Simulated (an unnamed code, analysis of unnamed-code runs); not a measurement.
**A hop of O in YPO4 (I4_1/amd), charge +2**

How high is the barrier when O changes place in YPO4 (I4_1/amd)? The case: V_O hop (2.6 Å), charge +2, in a cell of 48 host atoms with 1 O taken out.

Program: the unnamed code. Level of theory: plane-wave PAW DFT, PBEsol; nudged elastic band between two relaxed defect structures at fixed charge in a uniform background. Results are calculated unless marked as measured.

### Step 1. Starting point

The cell holds 47 atoms: 8 Y, 8 P and 31 O. Cell: a = 9.138 Å, b = 9.138 Å, c = 9.746 Å, α = 57.8°, β = 57.8°, γ = 64.5°. It derives from YPO4 (space group I4_1/amd). Nearest the centre at fractional (0.876, 0.375, 0.212): P12 at 0.85 Å, O36 at 1.28 Å, O43 at 2.14 Å, O27 at 2.14 Å, O31 at 2.95 Å, O47 at 2.96 Å, O35 at 3.02 Å, O20 at 3.03 Å. The cell carries charge +2.

Structure file:

```xyz
47
Lattice="0.0000 6.8917 6.0014 6.8917 0.0000 6.0014 6.8917 6.8917 0.0000" Properties=species:S:1:pos:R:3 pbc="T T T"
Y     0.0000    0.0000    0.0000
Y     3.4458    3.4458    3.0007
Y     6.8917    6.8917    6.0014
Y    10.3375   10.3375    9.0021
Y    10.3375    6.8917    4.5010
Y     6.8917    3.4458    7.5017
Y     3.4458    6.8917    4.5010
Y     6.8917   10.3375    7.5017
P     6.8917    3.4458    4.5010
P    10.3375    6.8917    7.5017
P     6.8917   10.3375    4.5010
P     3.4458    6.8917    7.5017
P     3.4458    3.4458    0.0000
P     6.8917    6.8917    3.0007
P     3.4458    3.4458    6.0014
P     6.8917    6.8917    9.0021
O     6.8917    5.6828    2.0330
O    10.3375    9.1286    5.0337
O     6.8917    5.6828    8.0343
O     3.4458    9.1286    5.0337
O    11.5464    6.8917    6.5340
O     1.2089    3.4458    3.5333
O     8.1006   10.3375    9.5347
O     5.6828    3.4458    3.5333
O     9.1286    6.8917    6.5340
O    12.5744   10.3375    9.5347
O     2.2369    6.8917    6.5340
O    10.3375    4.6547    5.0337
O     6.8917    8.1006    2.0330
O     3.4458    4.6547    5.0337
O     6.8917    8.1006    8.0343
O     9.1286    3.4458    6.9691
O     5.6828    6.8917    3.9684
O     9.1286   10.3375    6.9691
O     5.6828    6.8917    9.9698
O     3.4458    1.2089    2.4680
O     6.8917    4.6547    5.4687
O    10.3375    8.1006    8.4694
O     6.8917   11.5464    5.4687
O     6.8917    2.2369    5.4687
O     3.4458    5.6828    2.4680
O     6.8917    9.1286    5.4687
O    10.3375   12.5744    8.4694
O     8.1006    6.8917    3.9684
O     4.6547    3.4458    6.9691
O     8.1006    6.8917    9.9698
O     4.6547   10.3375    6.9691
```

The cell's shortest repeat is 9.1 Å.

### Step 2. Relaxation of the start point, charge +2

A barrier is counted from a minimum, so both ends are relaxed first. Small random displacements break the symmetry of the ideal sites, so that the defect can distort if it gains by it. The charge of +2 is set by the electron count, and a uniform background keeps the cell neutral. A width of 0.01 eV lets levels that lie close at the Fermi energy share an electron.

A first try with fixed occupations did not converge, so this run has a small smearing.

qp2.start_smeared/input.yaml

```yaml
crystal:
  lattice:
    - [0.0, 6.89167441, 6.00136777]
    - [6.89167441, 0.0, 6.00136777]
    - [6.89167441, 6.89167441, 0.0]
  atoms:
    - { symbol: "Y", position: [0.0, 0.0, 0.0] }
    - { symbol: "Y", position: [0.25, 0.25, 0.25] }
    - { symbol: "Y", position: [0.5, 0.5, 0.5] }
    - { symbol: "Y", position: [0.75, 0.75, 0.75] }
    - { symbol: "Y", position: [0.125, 0.625, 0.875] }
    - { symbol: "Y", position: [0.375, 0.875, 0.125] }
    - { symbol: "Y", position: [0.625, 0.125, 0.375] }
    - { symbol: "Y", position: [0.875, 0.375, 0.625] }
    - { symbol: P, position: [0.125, 0.625, 0.375] }
    - { symbol: P, position: [0.375, 0.875, 0.625] }
    - { symbol: P, position: [0.625, 0.125, 0.875] }
    - { symbol: P, position: [0.875, 0.375, 0.125] }
    - { symbol: P, position: [0.0, 0.0, 0.5] }
    - { symbol: P, position: [0.25, 0.25, 0.75] }
    - { symbol: P, position: [0.5, 0.5, 0.0] }
    - { symbol: P, position: [0.75, 0.75, 0.25] }
    - { symbol: O, position: [0.0816684, 0.25708383, 0.74291617] }
    - { symbol: O, position: [0.3316684, 0.50708383, 0.99291617] }
    - { symbol: O, position: [0.5816684, 0.75708383, 0.24291617] }
    - { symbol: O, position: [0.8316684, 0.00708383, 0.49291617] }
    - { symbol: O, position: [0.2066684, 0.88208383, 0.7933316] }
    - { symbol: O, position: [0.4566684, 0.13208383, 0.0433316] }
    - { symbol: O, position: [0.9566684, 0.63208383, 0.5433316] }
    - { symbol: O, position: [0.13208383, 0.4566684, 0.36791617] }
    - { symbol: O, position: [0.38208383, 0.7066684, 0.61791617] }
    - { symbol: O, position: [0.63208383, 0.9566684, 0.86791617] }
    - { symbol: O, position: [0.88208383, 0.2066684, 0.11791617] }
    - { symbol: O, position: [0.00708383, 0.8316684, 0.6683316] }
    - { symbol: O, position: [0.25708383, 0.0816684, 0.9183316] }
    - { symbol: O, position: [0.50708383, 0.3316684, 0.1683316] }
    - { symbol: O, position: [0.75708383, 0.5816684, 0.4183316] }
    - { symbol: O, position: [0.1683316, 0.99291617, 0.3316684] }
    - { symbol: O, position: [0.4183316, 0.24291617, 0.5816684] }
    - { symbol: O, position: [0.6683316, 0.49291617, 0.8316684] }
    - { symbol: O, position: [0.9183316, 0.74291617, 0.0816684] }
    - { symbol: O, position: [0.0433316, 0.36791617, 0.13208383] }
    - { symbol: O, position: [0.2933316, 0.61791617, 0.38208383] }
    - { symbol: O, position: [0.5433316, 0.86791617, 0.63208383] }
    - { symbol: O, position: [0.7933316, 0.11791617, 0.88208383] }
    - { symbol: O, position: [0.11791617, 0.7933316, 0.2066684] }
    - { symbol: O, position: [0.36791617, 0.0433316, 0.4566684] }
    - { symbol: O, position: [0.61791617, 0.2933316, 0.7066684] }
    - { symbol: O, position: [0.86791617, 0.5433316, 0.9566684] }
    - { symbol: O, position: [0.24291617, 0.4183316, 0.75708383] }
    - { symbol: O, position: [0.49291617, 0.6683316, 0.00708383] }
    - { symbol: O, position: [0.74291617, 0.9183316, 0.25708383] }
    - { symbol: O, position: [0.99291617, 0.1683316, 0.50708383] }
total_charge: 2
basis:
  ecutwfc: 420
  xc_grid: 2
hamiltonian:
  xc: pbesol
kpoints:
  mp_grid: { grid: [1, 1, 1] }
scf:
  occupations: { method: fermi_dirac, width: 0.01 }
  max_iter: 100
output:
  forces: true
relax:
  f_tol: 0.02
  max_steps: 70
  random_displacement: { amplitude: 0.03, seed: 1002 }
```

Run with:

```bash
> dft run input.yaml --threads 4 --pin off --max-ram 7536MiB --backend cpu --events-out ev --progress --plain --runs-dir out
```

Numbers of over 12 decimals in the logs are rounded to 6 here.

Log:

```text
[... repeated set-up lines and file paths are left out, and long positions are rounded to six places ...]
The last accepted step is kept in <dir> (removed where the run ends without a failure and the disk answers)
Engine: dft, aarch64-unknown-linux-gnu
Pseudopotentials: kind: paw
Pseudopotential: Y, paw, valence charge 11, recommended cutoff 420 eV (normal), Y.paw
Pseudopotential: P, paw, valence charge 5, recommended cutoff 420 eV (normal), P.paw
Pseudopotential: O, paw, valence charge 6, recommended cutoff 420 eV (normal), O.paw
Functional definition: PBEsol
  exchange = pbesol_x
  correlation = pbesol_c
Crystal: 47 atoms, lattice volume = 570.072 Å³
Basis set: ecut = 420 eV, 11153 PW (Γ), exchange–correlation on 128×128×144 points (8 copies of the dense FFT grid, shifted against one another)
Bands: 203, of which v1, the nominal top of the filled ones, is band 156 counted from 1 (155 counted from 0)
Symmetry: 1 space group operations
k-points: 1
Non-local potential: Y, projectors of the file, l = 0: 3, l = 1: 2, l = 2: 2, l = 3: 1
Non-local potential: P, projectors of the file, l = 0: 2, l = 1: 2, l = 2: 2
Non-local potential: O, projectors of the file, l = 0: 2, l = 1: 2, l = 2: 1
PAW form: soft (Blöchl's): semilocal exchange-correlation on the pseudo side does not see the compensation charge
PAW frozen core: Y, regenerated for the run's functional, and the local potential with it (the file was generated under x = pbe(κ = 0.804, μ = 0.219515), c = pbe(β = 0.066725))
PAW frozen core: P, regenerated for the run's functional, and the local potential with it (the file was generated under x = pbe(κ = 0.804, μ = 0.219515), c = pbe(β = 0.066725))
PAW frozen core: O, regenerated for the run's functional, and the local potential with it (the file was generated under x = pbe(κ = 0.804, μ = 0.219515), c = pbe(β = 0.066725))
PAW one-centre angular grid: Y, 590 points (default); XC on 64 Gauss nodes
PAW one-centre angular grid: P, 110 points (default); XC on 64 Gauss nodes
PAW one-centre angular grid: O, 110 points (default); XC on 64 Gauss nodes
Initial density: superposition of atomic densities (neutral atoms scaled as one to the charged cell's electrons: chi_scale 0, normalization atom), corrected by the library's trained network
Initial wavefunctions: pseudopotential atomic-orbital guess
Functional: x = pbesol(κ = 0.804, μ = 0.123457), c = pbesol(β = 0.046)
SCF iter   1: F=—  HF=-53748.837753 eV  |F-HF|=—  |Δ(HF+E_count)|=         —  Δρ=2.13e-2  dr2=8.00e0  ethr=1.77e-3  ⟨swp⟩=8.0  Hψ=972  notcnv=0  defer=6
preconditioner: auto → Resta (q_TF=auto, 2.468 Å⁻¹)  ε∞=3.7  [insulator: Δε(μ)=1.877 eV  Ē_g=16.418 eV  σ=0.010 eV  W_gap=1.00  n_scr=152 (ndim 8)  ℏωp=26.8 eV  f_vac=0.036  D(μ)=0.00/eV (n_scr^D=0)  ε∞_Penn≈3.7]
SCF iter   2: F=—  HF=-53746.678017 eV  |F-HF|=—  |Δ(HF+E_count)|=    2.16e0  Δρ=1.05e-2  dr2=1.69e0  ethr=1.77e-3  ⟨swp⟩=4.0  Hψ=347  notcnv=0  defer=39
SCF iter   3: F=—  HF=-53747.733540 eV  |F-HF|=—  |Δ(HF+E_count)|=    1.06e0  Δρ=2.94e-2  dr2=1.05e1  ethr=5.42e-4  ⟨swp⟩=5.0  Hψ=547  notcnv=0  defer=37  recentre
SCF iter   4: F=—  HF=-53746.486775 eV  |F-HF|=—  |Δ(HF+E_count)|=    1.25e0  Δρ=1.01e-2  dr2=9.52e-1  ethr=5.42e-4  ⟨swp⟩=4.0  Hψ=354  notcnv=0  defer=37
SCF iter   5: F=—  HF=-53746.421223 eV  |F-HF|=—  |Δ(HF+E_count)|=   6.56e-2  Δρ=3.24e-3  dr2=7.02e-2  ethr=3.05e-4  ⟨swp⟩=2.0  Hψ=242  notcnv=0  defer=37
SCF iter   6: F=—  HF=-53746.574465 eV  |F-HF|=—  |Δ(HF+E_count)|=   1.53e-1  Δρ=1.05e-2  dr2=1.55e0  ethr=2.25e-5  ⟨swp⟩=4.0  Hψ=342  notcnv=0  defer=37
SCF iter   7: F=—  HF=-53746.413578 eV  |F-HF|=—  |Δ(HF+E_count)|=   1.61e-1  Δρ=1.04e-3  dr2=9.31e-3  ethr=2.25e-5  ⟨swp⟩=4.0  Hψ=378  notcnv=0  defer=37
SCF iter   8: F=—  HF=-53746.427105 eV  |F-HF|=—  |Δ(HF+E_count)|=   1.35e-2  Δρ=6.62e-3  dr2=6.11e-1  ethr=2.98e-6  ⟨swp⟩=3.0  Hψ=272  notcnv=0  defer=37
SCF iter   9: F=—  HF=-53746.427221 eV  |F-HF|=—  |Δ(HF+E_count)|=   1.17e-4  Δρ=1.06e-2  dr2=1.54e0  ethr=2.98e-6  ⟨swp⟩=4.0  Hψ=302  notcnv=0  defer=37  recentre
SCF iter  10: F=—  HF=-53746.419335 eV  |F-HF|=—  |Δ(HF+E_count)|=   7.89e-3  Δρ=5.07e-3  dr2=3.58e-1  ethr=2.98e-6  ⟨swp⟩=3.0  Hψ=315  notcnv=0  defer=37
SCF iter  11: F=—  HF=-53746.414045 eV  |F-HF|=—  |Δ(HF+E_count)|=   5.29e-3  Δρ=1.41e-3  dr2=2.70e-2  ethr=2.98e-6  ⟨swp⟩=1.0  Hψ=166  notcnv=0  defer=37
SCF iter  12: F=—  HF=-53746.413885 eV  |F-HF|=—  |Δ(HF+E_count)|=   1.60e-4  Δρ=9.67e-4  dr2=1.29e-2  ethr=2.98e-6  ⟨swp⟩=1.0  Hψ=166  notcnv=0  defer=37
SCF iter  13: F=—  HF=-53746.413764 eV  |F-HF|=—  |Δ(HF+E_count)|=   1.21e-4  Δρ=3.62e-4  dr2=1.81e-3  ethr=2.98e-6  ⟨swp⟩=1.0  Hψ=166  notcnv=0  defer=37
SCF iter  14: F=—  HF=-53746.413747 eV  |F-HF|=—  |Δ(HF+E_count)|=   1.67e-5  Δρ=7.93e-5  dr2=8.59e-5  ethr=5.81e-7  ⟨swp⟩=1.0  Hψ=166  notcnv=0  defer=37
SCF iter  15: F=—  HF=-53746.413747 eV  |F-HF|=—  |Δ(HF+E_count)|=   6.24e-7  Δρ=7.54e-5  dr2=7.59e-5  ethr=2.75e-8  ⟨swp⟩=2.0  Hψ=228  notcnv=0  defer=37
SCF iter  16: F=—  HF=-53746.413746 eV  |F-HF|=—  |Δ(HF+E_count)|=   6.68e-7  Δρ=3.16e-5  dr2=1.34e-5  ethr=2.43e-8  ⟨swp⟩=1.0  Hψ=166  notcnv=0  defer=37
SCF iter  17: F=-53746.413745 eV  HF=-53746.413746 eV  |F-HF|=5.53e-7  |Δ(HF+E_count)|=   1.30e-7  Δρ=6.94e-6  dr2=6.28e-7  ethr=3.21e-9  ⟨swp⟩=3.0  Hψ=358  notcnv=0
SCF 1 converged in 17 iterations: F = -53746.413745 eV  dr2 = 6.28e-7
  greatest PAW one-centre occupation: 0.993 electrons in one spin orbital (limit 2), on the Y atom at site 5 (counted from 0), in its partial waves of l = 0
relax step   1: F+E_penalty+E_count = -53746.41374547 eV  Δ(F+E_penalty+E_count) = +0.000e0 eV  max|allowed force component| = 3.248e0 eV/Å  Δτ_max = 0.0000 Å  (17 SCF iters, dr2 threshold 1.00e-5 eV, accepted)
[... the SCF cycles and remarks between the steps are left out from here to the last step ...]
relax step   2: F+E_penalty+E_count = -53747.69594832 eV  Δ(F+E_penalty+E_count) = -1.282e0 eV  max|allowed force component| = 3.180e0 eV/Å  Δτ_max = 0.1989 Å  (8 SCF iters, dr2 threshold 1.00e-4 eV, accepted)
relax step   3: F+E_penalty+E_count = -53748.38688233 eV  Δ(F+E_penalty+E_count) = -6.909e-1 eV  max|allowed force component| = 3.071e0 eV/Å  Δτ_max = 0.1974 Å  (7 SCF iters, dr2 threshold 1.00e-4 eV, accepted)
relax step   4: F+E_penalty+E_count = -53748.89532390 eV  Δ(F+E_penalty+E_count) = -5.084e-1 eV  max|allowed force component| = 1.739e0 eV/Å  Δτ_max = 0.1956 Å  (6 SCF iters, dr2 threshold 1.00e-4 eV, accepted)
relax step   5: F+E_penalty+E_count = -53749.08740100 eV  Δ(F+E_penalty+E_count) = -1.921e-1 eV  max|allowed force component| = 1.629e0 eV/Å  Δτ_max = 0.1445 Å  (6 SCF iters, dr2 threshold 1.00e-4 eV, accepted)
relax step   6: F+E_penalty+E_count = -53749.22380573 eV  Δ(F+E_penalty+E_count) = -1.364e-1 eV  max|allowed force component| = 3.699e-1 eV/Å  Δτ_max = 0.0769 Å  (6 SCF iters, dr2 threshold 1.00e-4 eV, accepted)
relax step   7: F+E_penalty+E_count = -53749.27611391 eV  Δ(F+E_penalty+E_count) = -5.231e-2 eV  max|allowed force component| = 3.674e-1 eV/Å  Δτ_max = 0.0880 Å  (6 SCF iters, dr2 threshold 8.55e-6 eV, accepted)
relax step   8: F+E_penalty+E_count = -53749.44064752 eV  Δ(F+E_penalty+E_count) = -1.645e-1 eV  max|allowed force component| = 7.578e-1 eV/Å  Δτ_max = 0.1950 Å  (7 SCF iters, dr2 threshold 8.44e-6 eV, accepted)
relax step   9: F+E_penalty+E_count = -53749.65656817 eV  Δ(F+E_penalty+E_count) = -2.159e-1 eV  max|allowed force component| = 7.311e-1 eV/Å  Δτ_max = 0.1669 Å  (6 SCF iters, dr2 threshold 1.00e-4 eV, accepted)
relax step  10: F+E_penalty+E_count = -53749.67653069 eV  Δ(F+E_penalty+E_count) = -1.996e-2 eV  max|allowed force component| = 1.470e0 eV/Å  Δτ_max = 0.1921 Å  (6 SCF iters, dr2 threshold 1.00e-4 eV, accepted)
relax step  11: F+E_penalty+E_count = -53749.76518573 eV  Δ(F+E_penalty+E_count) = -8.866e-2 eV  max|allowed force component| = 2.054e-1 eV/Å  Δτ_max = 0.0678 Å  (5 SCF iters, dr2 threshold 1.00e-4 eV, accepted)
relax step  12: F+E_penalty+E_count = -53749.74584265 eV  Δ(F+E_penalty+E_count) = +1.934e-2 eV  max|allowed force component| = 3.574e-1 eV/Å  Δτ_max = 0.0480 Å  (6 SCF iters, dr2 threshold 2.64e-6 eV, rejected (line search))
relax step  13: F+E_penalty+E_count = -53749.76981392 eV  Δ(F+E_penalty+E_count) = -4.628e-3 eV  max|allowed force component| = 3.331e-2 eV/Å  Δτ_max = 0.0144 Å  (7 SCF iters, accepted)
SCF iter   1: F=—  HF=-53749.768742 eV  |F-HF|=—  |Δ(HF+E_count)|=         —  Δρ=2.26e-4  dr2=1.75e-4  ethr=5.68e-7  ⟨swp⟩=3.0  Hψ=398  notcnv=0  defer=40
SCF iter   2: F=—  HF=-53749.768698 eV  |F-HF|=—  |Δ(HF+E_count)|=   4.43e-5  Δρ=1.19e-4  dr2=4.27e-5  ethr=5.61e-8  ⟨swp⟩=2.0  Hψ=274  notcnv=0  defer=40
SCF iter   3: F=—  HF=-53749.769957 eV  |F-HF|=—  |Δ(HF+E_count)|=   1.26e-3  Δρ=4.72e-5  dr2=1.01e-5  ethr=1.37e-8  ⟨swp⟩=2.0  Hψ=316  notcnv=0  defer=40
SCF iter   4: F=—  HF=-53749.769955 eV  |F-HF|=—  |Δ(HF+E_count)|=   2.04e-6  Δρ=9.34e-6  dr2=3.83e-7  ethr=3.22e-9  ⟨swp⟩=2.0  Hψ=283  notcnv=0  defer=40
SCF iter   5: F=-53749.769955 eV  HF=-53749.769955 eV  |F-HF|=2.09e-8  |Δ(HF+E_count)|=   1.85e-7  Δρ=2.88e-6  dr2=4.58e-8  ethr=3.21e-11  ⟨swp⟩=5.0  Hψ=644  notcnv=0
SCF 14 converged in 5 iterations: F = -53749.769955 eV  dr2 = 4.58e-8
relax step  14: F+E_penalty+E_count = -53749.76995525 eV  Δ(F+E_penalty+E_count) = -1.413e-4 eV  max|allowed force component| = 5.001e-3 eV/Å  Δτ_max = 0.0025 Å  (5 SCF iters, accepted)
SCF converged after 5 iterations
Free energy (F): -53749.769955 eV
Harris-Foulkes:  -53749.769955 eV  (|F-HF|=2.09e-8)
Internal energy: -53749.769955 eV  (E = F + TS)
E sigma→0 (E₀):  -53749.769955 eV
Fermi energy:    8.946208 eV
--- Per-component energies (eV) ---
  E_band       = -1241.365961
  E_kinetic    = 8543.690017
  E_local      = -17319.104683  (includes V_loc(G=0)·N_el)
  E_nonlocal   = 2147.942226
  E_hartree    = 6001.984685
  E_xc         = -4142.826529
  E_vxc        = -4998.505755  (∫ρ·V_xc dr)
  E_paw        = -31354.718952  (= ΣΔE_a)
  E_vpaw       = -1619.442710  (= ΣTr[D̂ρ^β])
  E_aug_tail   = 0.077570  (compensation charges beyond the density's cutoff)
  E_ewald      = -17629.467165
  E_core_change = 2.652876  (= ΣΔE_core)
  E_smearing   = -0.000000  (= −TS)
  E_closure    = -0.000000  (closes the sum)
  E_deformation_potential = 32.496189  (in the stress; not in F)
  Σ components = -53749.769955   (vs F -53749.769955, Δ=0.00e0)
--- Forces (eV/Å), atoms counted from 1 ---
  atom   1  Y      0.00045187     0.00019432    -0.00107187
  atom   2  Y     -0.00074266     0.00166141    -0.00175128
  [... 2 atoms left out ...]
  atom   5  Y     -0.00128860     0.00001840    -0.00226852
  [... 1 atom left out ...]
  atom   7  Y     -0.00213739    -0.00048872     0.00473341
  [... 4 atoms left out ...]
  atom  12  P      0.00362093     0.00162273    -0.00086928
  [... 7 atoms left out ...]
  atom  20  O     -0.00070031     0.00107566    -0.00131573
  [... 6 atoms left out ...]
  atom  27  O     -0.00119217    -0.00098507     0.00046676
  [... 3 atoms left out ...]
  atom  31  O     -0.00047678     0.00103326     0.00036124
  [... 3 atoms left out ...]
  atom  35  O      0.00097444     0.00000921    -0.00086378
  atom  36  O     -0.00085948    -0.00301748     0.00096552
  [... 6 atoms left out ...]
  atom  43  O     -0.00123281     0.00263559    -0.00007702
  [... 3 atoms left out ...]
  atom  47  O      0.00049609     0.00148772     0.00110725
  max |Σ_I F_I| component: 1.56e-4 eV/Å
--- Relaxed structure (14 steps of the walk, 13 accepted, 0 SCFs on fresh bases) ---
  F+E_penalty+E_count = -53749.76995525 eV   max|allowed force component| = 5.001e-3 eV/Å
  atoms:
    - { symbol: Y, position: [-0.002317, -0.012071, 0.002708] }
    - { symbol: Y, position: [0.250368, 0.255109, 0.252990] }
    [... 2 atoms left out ...]
    - { symbol: Y, position: [0.124392, 0.647185, 0.876030] }
    [... 1 atom left out ...]
    - { symbol: Y, position: [0.632099, 0.113516, 0.368321] }
    [... 4 atoms left out ...]
    - { symbol: P, position: [0.984195, 0.363811, 0.016192] }
    [... 7 atoms left out ...]
    - { symbol: O, position: [0.826335, 0.022353, 0.486636] }
    [... 6 atoms left out ...]
    - { symbol: O, position: [0.901604, 0.208324, 0.098800] }
    [... 3 atoms left out ...]
    - { symbol: O, position: [0.755733, 0.572008, 0.417665] }
    [... 3 atoms left out ...]
    - { symbol: O, position: [0.916852, 0.739757, 0.083562] }
    - { symbol: O, position: [0.054847, 0.369694, 0.122503] }
    [... 6 atoms left out ...]
    - { symbol: O, position: [0.877882, 0.546667, 0.945580] }
    [... 3 atoms left out ...]
    - { symbol: O, position: [0.988353, 0.178247, 0.503581] }
```

Wall time 40 s (4 threads of Arm Neoverse V1, shared host); peak memory 0.74 GiB.

The steps of the relaxation:

```
step  energy less that of the first step (eV)  largest force component (eV/Å)
   1                                   0.0000                          3.2480
   2                                  -1.2822                          3.1802
   3                                  -1.9731                          3.0713
   4                                  -2.4816                          1.7390
   5                                  -2.6737                          1.6291
   6                                  -2.8101                          0.3700
   7                                  -2.8624                          0.3674
   8                                  -3.0269                          0.7578
   9                                  -3.2428                          0.7311
  10                                  -3.2628                          1.4696
  11                                  -3.3514                          0.2054
  12                                  -3.3321                          0.3574
  13                                  -3.3561                          0.0333
  14                                  -3.3562                          0.0050
```

Relaxation step 12 was tried and not accepted.

The atoms that moved most (Å, from the sites as typed, ahead of the random displacement, the mean shift of all atoms taken out):

```
atom      dx      dy      dz  length
 P12  -0.826   0.000   0.589   1.014
 O44   0.195   0.000  -0.653   0.681
 O17  -0.232  -0.016  -0.108   0.256
 O29  -0.232   0.016  -0.108   0.256
 P14  -0.158   0.000  -0.174   0.235
  Y5   0.161   0.000   0.130   0.207
 O33   0.158   0.000   0.095   0.184
 O27  -0.119   0.000   0.128   0.174
```

Neighbours of O36 at the end:

```
atom  distance (Å)
 P12         1.515
  Y2         2.301
  Y5         2.423
 O43         2.439
 O44         2.456
 O27         2.584
 O18         2.736
 O32         2.909
 O35         2.938
 O47         2.967
```

Among the atoms that came to bonding distance: O44–P12 1.73 Å (from 3.33).

Numbers from this step:

| Property | Result |
| --- | --- |
| free energy | -53749.7700 eV |
| largest move from the ideal geometry of this structure, a common shift of the far atoms taken out | 1.050 Å |

The relaxation gained 3.356 eV and ended with a largest force component of 0.0050 eV/Å.

(Part 1 of 3 ends here.)

[Logs are printed without paths, hosts, clocks, repeated set-up lines and the standing remarks that a program may print on its own settings, such as how far it seeks lower states.]

[Hosts, paths, dates, database ids (printed as entryN), source tags and the programs' standing remarks are cut or masked in the printed files.]
